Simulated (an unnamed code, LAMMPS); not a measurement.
# Amorphous ZrO2 at 4.47 g/cm^3 (84 atoms): geometry optimisation

Aim: bring amorphous ZrO2 at 4.47 g/cm^3 (84 atoms) to a nearby minimum of the energy and see what moves.

Method: Kohn-Sham DFT, PBE, PAW (set soft_2), plane waves, in the unnamed code.

## (1) Set-up

The cell holds 84 atoms: 28 Zr and 56 O. Cell: a = 10.861 Å, b = 10.861 Å, c = 10.861 Å, α = 90.0°, β = 90.0°, γ = 90.0°. 84 atoms (28 Zr, 56 O) placed at random at 4.47 g/cm³, melted at 5000 K for 10 ps at fixed volume with the Morse and Coulomb pair potential with partial charges (Pedone, Malavasi, Menziani, Cormack and Segre, J. Phys. Chem. B 110, 11780 (2006)). Quenched from 5000 K to 300 K at 50 K/ps and fixed volume, held 5 ps, then minimised at fixed cell. The density is one point of a scan and needn't be that of the real material.

Before any run, some limits are plain. The quench rate of 50 K/ps far exceeds what a furnace or splat quench reaches, so expect more defects and frozen-in strain than in a real sample. The starting topology of bonds comes from the classical model. Only the Γ point is sampled in the main run, in a cell whose shortest periodic width is 11 Å.

## (2) Making the structure

A classical potential makes the cell.

This step: classical MD, Morse and Coulomb pair potential with partial charges (Pedone, Malavasi, Menziani, Cormack and Segre, J. Phys. Chem. B 110, 11780 (2006)) (LAMMPS 22 Jul 2025 - Update 4).

in.lmp

```
# melt-quench of Zr28O56
units metal
atom_style charge
boundary p p p
region box block 0 10.8609 0 10.8609 0 10.8609
create_box 2 box
mass 1 91.2240   # Zr
mass 2 15.9990   # O
create_atoms 1 random 28 35088 NULL overlap 1.5 maxtry 2000
create_atoms 2 random 56 35095 NULL overlap 1.5 maxtry 2000
pair_style hybrid/overlay pedone 5.5 coul/long 8.0
pair_coeff * * coul/long
pair_coeff 1 2 pedone 0.206237 2.479675 2.436997 1   # Zr-O
pair_coeff 2 2 pedone 0.042395 1.379316 3.618701 22   # O-O
set type 1 charge 2.4
set type 2 charge -1.2
kspace_style pppm 1.0e-4
neigh_modify delay 0 every 1 check yes
thermo_style custom step time temp pe press density
thermo_modify norm yes
timestep 0.002
thermo 100
min_style cg
minimize 1e-4 1e-4 200 2000
reset_timestep 0
velocity all create 5000 35089 mom yes dist gaussian
fix lim all nve/limit 0.05
fix lan all langevin 5000 5000 0.2 35090 zero yes
thermo 500
run 1000 post no
unfix lim
unfix lan
thermo 833
fix md all nvt temp 5000 5000 0.2
run 5000 post no
unfix md
thermo 4700
fix md all nvt temp 5000 300 0.2
run 47000 post no
unfix md
thermo 1250
fix md all nvt temp 300 300 0.2
run 2500 post no
unfix md
thermo 100
min_style cg
minimize 0 1e-3 2000 20000
write_dump all custom glass.dump id type xs ys zs modify sort id
```

Launch:

```sh
$ lmp -in in.lmp -log none -nocite
```

Numbers of over 12 decimals in the logs are rounded to 6 here.

Output:

```text
LAMMPS (22 Jul 2025 - Update 4)
Created orthogonal box = (0 0 0) to (10.8609 10.8609 10.8609)
Created 28 atoms
Created 56 atoms
PPPM initialization ...
  G vector (1/distance) = 0.38276605
  grid = 12 12 12
  estimated relative force accuracy = 6.2446619e-05
   Step          Time           Temp          PotEng         Press         Density
         0   0              0              0.80001001     1099193.3      4.4719599
        83   0.166          0             -14.943329     -7779.1657      4.4719599
Minimization stats:
  Stopping criterion = energy tolerance
  Energy initial, next-to-last, final =
     0.800010014734318  -14.9419141636142  -14.9433289813777
  Force two-norm initial, final = 323.27348 2.8464986
  Iterations, force evaluations = 83 105
   Step          Time           Temp          PotEng         Press         Density
         0   0              5000          -14.943329      36944.191      4.4719599
       500   1              2492.7669     -14.67023      -18808.456      4.4719599
      1000   2              2313.6047     -14.730664     -20500.914      4.4719599
   Step          Time           Temp          PotEng         Press         Density
[... 2 lines left out ...]
      2499   4.998          4821.8833     -14.34033       41856.197      4.4719599
      3332   6.664          4807.6403     -14.345207      18438.404      4.4719599
      4165   8.33           4749.6647     -14.265105      25419.962      4.4719599
      4998   9.996          4586.2394     -14.190019      47053.37       4.4719599
      5831   11.662         4713.0865     -14.255773      42402.249      4.4719599
[... 1 line left out ...]
   Step          Time           Temp          PotEng         Press         Density
[... 12 lines left out ...]
   Step          Time           Temp          PotEng         Press         Density
[... 2 lines left out ...]
     55000   110            268.95342     -15.097858     -129014.03      4.4719599
     55500   111            297.2068      -15.097978     -118143.95      4.4719599
   Step          Time           Temp          PotEng         Press         Density
     55500   111            297.2068      -15.097978     -118143.95      4.4719599
     55515   111.03         297.2068      -15.13636      -125177.34      4.4719599
Minimization stats:
  Stopping criterion = linesearch alpha is zero
  Energy initial, next-to-last, final =
     -15.0979775256657  -15.1363603605281  -15.1363603605281
  Force two-norm initial, final = 11.301823 0.44670281
  Iterations, force evaluations = 15 63
```

Hardware: 1 thread of Intel Xeon at 2.60GHz (Ice Lake), shared host.

## (3) Single point at the start

A single point comes first, to see the forces before anything moves.

input.yaml

```yaml
crystal:
  lattice:
    - [10.8609, 0.0, 0.0]
    - [0.0, 10.8609, 0.0]
    - [0.0, 0.0, 10.8609]
  atoms:
    - { symbol: Zr, position: [0.03393, 0.1916, 0.42394] }
    - { symbol: Zr, position: [0.82332, 0.3875, 0.20041] }
    - { symbol: Zr, position: [0.56426, 0.47432, 0.59575] }
    - { symbol: Zr, position: [0.56029, 0.83456, 0.58428] }
    - { symbol: Zr, position: [0.84993, 0.93314, 0.55412] }
    - { symbol: Zr, position: [0.19294, 0.90644, 0.0782] }
    - { symbol: Zr, position: [0.4978, 0.55708, 0.18542] }
    - { symbol: Zr, position: [0.30877, 0.32111, 0.39604] }
    - { symbol: Zr, position: [0.63261, 0.11282, 0.0976] }
    - { symbol: Zr, position: [0.40862, 0.34754, 0.90525] }
    - { symbol: Zr, position: [0.17356, 0.62243, 0.27677] }
    - { symbol: Zr, position: [0.75817, 0.66087, 0.34443] }
    - { symbol: Zr, position: [0.92673, 0.99787, 0.8896] }
    - { symbol: Zr, position: [0.95716, 0.694, 0.06123] }
    - { symbol: Zr, position: [0.68318, 0.80476, 0.01018] }
    - { symbol: Zr, position: [0.14975, 0.20304, 0.71622] }
    - { symbol: Zr, position: [0.95926, 0.92544, 0.27799] }
    - { symbol: Zr, position: [0.18586, 0.54457, 0.58208] }
    - { symbol: Zr, position: [0.4686, 0.84836, 0.29776] }
    - { symbol: Zr, position: [0.85475, 0.4085, 0.56699] }
    - { symbol: Zr, position: [0.12996, 0.20328, 0.08396] }
    - { symbol: Zr, position: [0.14628, 0.4976, 0.91544] }
    - { symbol: Zr, position: [0.88759, 0.68643, 0.7302] }
    - { symbol: Zr, position: [0.66714, 0.50756, 0.90733] }
    - { symbol: Zr, position: [0.647, 0.15309, 0.40986] }
    - { symbol: Zr, position: [0.39967, 0.71788, 0.80728] }
    - { symbol: Zr, position: [0.18283, 0.86277, 0.56229] }
    - { symbol: Zr, position: [0.40544, 0.02789, 0.89034] }
    - { symbol: O, position: [0.2617, 0.07422, 0.01491] }
    - { symbol: O, position: [0.70447, 0.22901, 0.23748] }
    - { symbol: O, position: [0.12594, 0.58549, 0.08794] }
    - { symbol: O, position: [0.05418, 0.03484, 0.15308] }
    - { symbol: O, position: [0.54309, 0.4169, 0.7799] }
    - { symbol: O, position: [0.5018, 0.18998, 0.97823] }
    - { symbol: O, position: [0.37464, 0.45395, 0.54232] }
    - { symbol: O, position: [0.56106, 0.95583, 0.99736] }
    - { symbol: O, position: [0.07563, 0.9796, 0.43246] }
    - { symbol: O, position: [0.16884, 0.22725, 0.28239] }
    - { symbol: O, position: [0.6001, 0.75601, 0.40629] }
    - { symbol: O, position: [0.38769, 0.42438, 0.25818] }
    - { symbol: O, position: [0.3597, 0.67307, 0.25431] }
    - { symbol: O, position: [0.32417, 0.55108, 0.87348] }
    - { symbol: O, position: [0.67129, 0.5125, 0.25306] }
    - { symbol: O, position: [0.86131, 0.81397, 0.39862] }
    - { symbol: O, position: [0.58681, 0.01098, 0.26294] }
    - { symbol: O, position: [0.57122, 0.68657, 0.89799] }
    - { symbol: O, position: [0.46924, 0.21892, 0.41337] }
    - { symbol: O, position: [0.39167, 0.868, 0.48363] }
    - { symbol: O, position: [0.00098, 0.61593, 0.87749] }
    - { symbol: O, position: [0.74988, 0.37979, 0.02133] }
    - { symbol: O, position: [0.18088, 0.0131, 0.6822] }
    - { symbol: O, position: [0.19667, 0.23362, 0.5272] }
    - { symbol: O, position: [0.32159, 0.91931, 0.21133] }
    - { symbol: O, position: [0.74617, 0.78685, 0.63302] }
    - { symbol: O, position: [0.03986, 0.86063, 0.97436] }
    - { symbol: O, position: [0.77923, 0.63179, 0.00864] }
    - { symbol: O, position: [0.2308, 0.34334, 0.99091] }
    - { symbol: O, position: [0.98553, 0.5504, 0.60607] }
    - { symbol: O, position: [0.66107, 0.99496, 0.5241] }
    - { symbol: O, position: [0.72886, 0.54302, 0.49713] }
    - { symbol: O, position: [0.24728, 0.70665, 0.68077] }
    - { symbol: O, position: [0.97776, 0.2612, 0.60315] }
    - { symbol: O, position: [0.05382, 0.1501, 0.88925] }
    - { symbol: O, position: [0.31619, 0.84409, 0.93634] }
    - { symbol: O, position: [0.4674, 0.89681, 0.74722] }
    - { symbol: O, position: [0.90204, 0.34176, 0.38381] }
    - { symbol: O, position: [0.824, 0.82464, 0.8727] }
    - { symbol: O, position: [0.79244, 0.05151, 0.0141] }
    - { symbol: O, position: [0.33298, 0.19852, 0.79828] }
    - { symbol: O, position: [0.90312, 0.58509, 0.23227] }
    - { symbol: O, position: [0.17311, 0.47046, 0.40002] }
    - { symbol: O, position: [0.57739, 0.73742, 0.16272] }
    - { symbol: O, position: [0.98524, 0.32099, 0.12162] }
    - { symbol: O, position: [0.86939, 0.07072, 0.39812] }
    - { symbol: O, position: [0.87619, 0.03098, 0.7119] }
    - { symbol: O, position: [0.83686, 0.82817, 0.14809] }
    - { symbol: O, position: [0.99558, 0.81879, 0.63241] }
    - { symbol: O, position: [0.51118, 0.46749, 0.02049] }
    - { symbol: O, position: [0.77512, 0.52105, 0.7434] }
    - { symbol: O, position: [0.16701, 0.70227, 0.45229] }
    - { symbol: O, position: [0.5082, 0.6563, 0.64977] }
    - { symbol: O, position: [0.68222, 0.31302, 0.54126] }
    - { symbol: O, position: [0.16062, 0.41079, 0.7396] }
    - { symbol: O, position: [0.08276, 0.7873, 0.2046] }
kpoints:
  mp_grid: { grid: [1, 1, 1] }
hamiltonian:
  xc: pbe
scf:
  occupations: { method: fermi_dirac, width: 0.025 }
output:
  forces: true
```

Launch:

```sh
$ dft run input.yaml --threads 4 --pin off --max-ram 8192MiB --backend cpu --events-out ev --progress --plain --runs-dir out
```

Output:

```text
Engine: dft, x86_64-unknown-linux-gnu
Pseudopotentials: kind: paw
Pseudopotential: Zr, paw, valence charge 12, recommended cutoff 420 eV (normal), Zr.paw
Pseudopotential: O, paw, valence charge 6, recommended cutoff 420 eV (normal), O.paw
[... 5 lines on functional and potentials left out ...]
Crystal: 84 atoms, lattice volume = 1281.143 Å³
Basis set: ecut = 420 eV, 25173 PW (Γ), exchange–correlation on 150×150×150 points (8 copies of the dense FFT grid, shifted against one another)
Bands: 420, of which v1, the nominal top of the filled ones, is band 336 counted from 1 (335 counted from 0)
Symmetry: 1 space group operations
Space group: P1 (ITA 1), of the structure as read, at distance tolerance 1.1e-4 Å
k-points: 1
[... 5 lines on functional and potentials left out ...]
Initial density: superposition of atomic densities (neutral atoms: chi_scale 0, normalization atom), corrected by the library's trained network
Initial wavefunctions: pseudopotential atomic-orbital guess
Functional: x = pbe(κ = 0.804, μ = 0.219515), c = pbe(β = 0.066725)
SCF iter   1: F=—  HF=-149052.728273 eV  |F-HF|=—  |Δ(HF+E_count)|=         —  Δρ=3.71e-3  dr2=1.47e-1  ethr=1.77e-3  ⟨swp⟩=5.0  Hψ=1556  notcnv=0  defer=39
preconditioner: auto → Resta (q_TF=auto, 2.450 Å⁻¹)  ε∞=3.7  [insulator: Δε(μ)=2.924 eV  Ē_g=15.757 eV  σ=0.025 eV  W_gap=1.00  n_scr=304 (ndim 8)  ℏωp=25.7 eV  f_vac=0.116  D(μ)=0.00/eV (n_scr^D=0)  ε∞_Penn≈3.7]
SCF iter   2: F=—  HF=-149052.709311 eV  |F-HF|=—  |Δ(HF+E_count)|=   1.90e-2  Δρ=2.00e-3  dr2=2.68e-2  ethr=2.19e-5  ⟨swp⟩=2.0  Hψ=830  notcnv=0  defer=73
SCF iter   3: F=—  HF=-149052.711400 eV  |F-HF|=—  |Δ(HF+E_count)|=   2.09e-3  Δρ=9.16e-4  dr2=8.09e-3  ethr=3.99e-6  ⟨swp⟩=2.0  Hψ=568  notcnv=0  defer=42
automatic band count: iteration 3 solves 389 bands in place of 420: the levels show a gap, and the empty bands left out lie too high to hold charge; the band table lists the bands solved (type scf.n_extra_bands for more)
SCF iter   4: F=—  HF=-149052.713857 eV  |F-HF|=—  |Δ(HF+E_count)|=   2.46e-3  Δρ=2.09e-4  dr2=6.58e-4  ethr=1.20e-6  ⟨swp⟩=2.0  Hψ=515  notcnv=0  defer=42
SCF iter   5: F=—  HF=-149052.714280 eV  |F-HF|=—  |Δ(HF+E_count)|=   4.23e-4  Δρ=1.57e-4  dr2=3.22e-4  ethr=9.80e-8  ⟨swp⟩=2.0  Hψ=549  notcnv=0  defer=42
SCF iter   6: F=—  HF=-149052.714278 eV  |F-HF|=—  |Δ(HF+E_count)|=   1.55e-6  Δρ=5.65e-5  dr2=4.52e-5  ethr=4.79e-8  ⟨swp⟩=2.0  Hψ=536  notcnv=0  defer=42
SCF iter   7: F=—  HF=-149052.711106 eV  |F-HF|=—  |Δ(HF+E_count)|=   3.17e-3  Δρ=2.61e-5  dr2=9.94e-6  ethr=6.73e-9  ⟨swp⟩=2.0  Hψ=683  notcnv=0  defer=42
SCF iter   8: F=—  HF=-149052.711110 eV  |F-HF|=—  |Δ(HF+E_count)|=   3.87e-6  Δρ=1.34e-5  dr2=2.38e-6  ethr=1.48e-9  ⟨swp⟩=3.0  Hψ=571  notcnv=0  defer=42
SCF iter   9: F=—  HF=-149052.711111 eV  |F-HF|=—  |Δ(HF+E_count)|=   1.25e-6  Δρ=3.82e-6  dr2=2.78e-7  ethr=3.54e-10  ⟨swp⟩=2.0  Hψ=521  notcnv=0  defer=42
SCF iter  10: F=—  HF=-149052.711111 eV  |F-HF|=—  |Δ(HF+E_count)|=   3.23e-7  Δρ=3.05e-6  dr2=1.23e-7  ethr=1.49e-11  ⟨swp⟩=4.0  Hψ=1221  notcnv=0
SCF iter  11: F=-149052.711111 eV  HF=-149052.711111 eV  |F-HF|=6.34e-9  |Δ(HF+E_count)|=   1.56e-8  Δρ=8.91e-7  dr2=1.10e-8  ethr=1.49e-11  ⟨swp⟩=4.0  Hψ=954  notcnv=0
SCF 1 converged in 11 iterations: F = -149052.711111 eV  dr2 = 1.10e-8
  greatest PAW one-centre occupation: 0.995 electrons in one spin orbital (limit 2), on the Zr atom at site 6 (counted from 0), in its partial waves of l = 0
SCF converged after 11 iterations
Free energy (F): -149052.711111 eV
Harris-Foulkes:  -149052.711111 eV  (|F-HF|=6.34e-9)
Internal energy: -149052.711111 eV  (E = F + TS)
E sigma→0 (E₀):  -149052.711111 eV
Fermi energy:    8.526498 eV
--- Per-component energies (eV) ---
  E_band       = -5034.086957
  E_kinetic    = 19010.937866
  E_local      = -49942.017877  (includes V_loc(G=0)·N_el)
  E_nonlocal   = 4799.248794
  E_hartree    = 17942.294218
  E_xc         = -8655.653913
  E_vxc        = -10608.849874  (∫ρ·V_xc dr)
  E_paw        = -91509.361978  (= ΣΔE_a)
  E_vpaw       = -4178.128736  (= ΣTr[D̂ρ^β])
  E_aug_tail   = 0.137393  (compensation charges beyond the density's cutoff)
  E_ewald      = -40698.295614
  E_smearing   = -0.000000  (= −TS)
  E_closure    = 0.000000  (closes the sum)
  Σ components = -149052.711111   (vs F -149052.711111, Δ=0.00e0)
--- Forces (eV/Å), atoms counted from 1 ---
  atom   1  Zr    -0.22858178     0.53620141     0.27076468
  atom   2  Zr     0.57210130    -0.14348078    -1.62320143
  atom   3  Zr    -1.12512864    -0.02836850     0.43980064
  atom   4  Zr    -0.33394126     0.15311208    -0.24051110
  atom   5  Zr     0.28738197     0.65307858     1.29697825
  atom   6  Zr     1.57705221     0.27802261    -0.11537788
  atom   7  Zr    -0.02707447    -1.55110984     0.19409019
  atom   8  Zr     1.62895981    -0.22495546    -0.75957413
  atom   9  Zr     1.10088376    -0.70863109    -0.31516089
  atom  10  Zr    -0.03790161    -0.32312419    -0.22799550
  atom  11  Zr     1.41799510    -0.13653366     0.88050269
  atom  12  Zr    -0.33377833    -0.18053649     0.22448761
  atom  13  Zr    -0.96959982     0.37368891    -0.37003672
  atom  14  Zr    -0.74594499     0.41809651    -0.30697026
[...]
atom  83  O     -0.03278407     0.12560384     0.03416779
  atom  84  O     -0.04983172    -0.01820878     0.82681679
  max |Σ_I F_I| component: 2.44e-5 eV/Å
```

The job ended after 9.6 s (4 threads of Intel Xeon at 2.60GHz (Ice Lake), shared host; peak memory 1.8 GiB; 36 s of CPU time).

The column dr2 measures how far the density is from self-consistency, as an energy; F and HF (Harris–Foulkes) agree once it is small.

Numbers from this run:

```yaml
free_energy: -149052.7111 eV
free_energy_per_atom: -1774.4370 eV/atom
scf_cycles: 11
r_m_s_force_component: 0.5104 eV/Å
longest_force: 2.257 eV/Å
fermi_energy: 8.526 eV
```

The r.m.s. force component of 0.51 eV/Å sets the starting point.

Neighbours are counted within 2.82 Å (O-Zr).

Length of the force by element and coordination:

```
element  coordination  atoms  mean length of the force (eV/Å)  spread  least   most
      O           all     56                            0.510   0.262  0.112   1.11
      O             2      8                            0.642   0.183  0.413   1.05
      O             3     46                            0.485   0.266  0.112   1.11
      O             4      2                            0.556   0.272  0.284  0.829
     Zr           all     28                             1.18   0.533  0.397   2.26
     Zr             5      7                             1.24   0.374  0.441   1.67
     Zr             6     20                             1.18   0.586  0.397   2.26
     Zr             7      1                            0.909       0  0.909  0.909
```

(Continued in part 2 of 4.)

[Logs are printed without paths, hosts, clocks, repeated set-up lines and the standing remarks that a program may print on its own settings, such as how far it seeks lower states.]

[Hosts, paths, dates, database ids (printed as entryN), source tags and the programs' standing remarks are cut or masked in the printed files.]
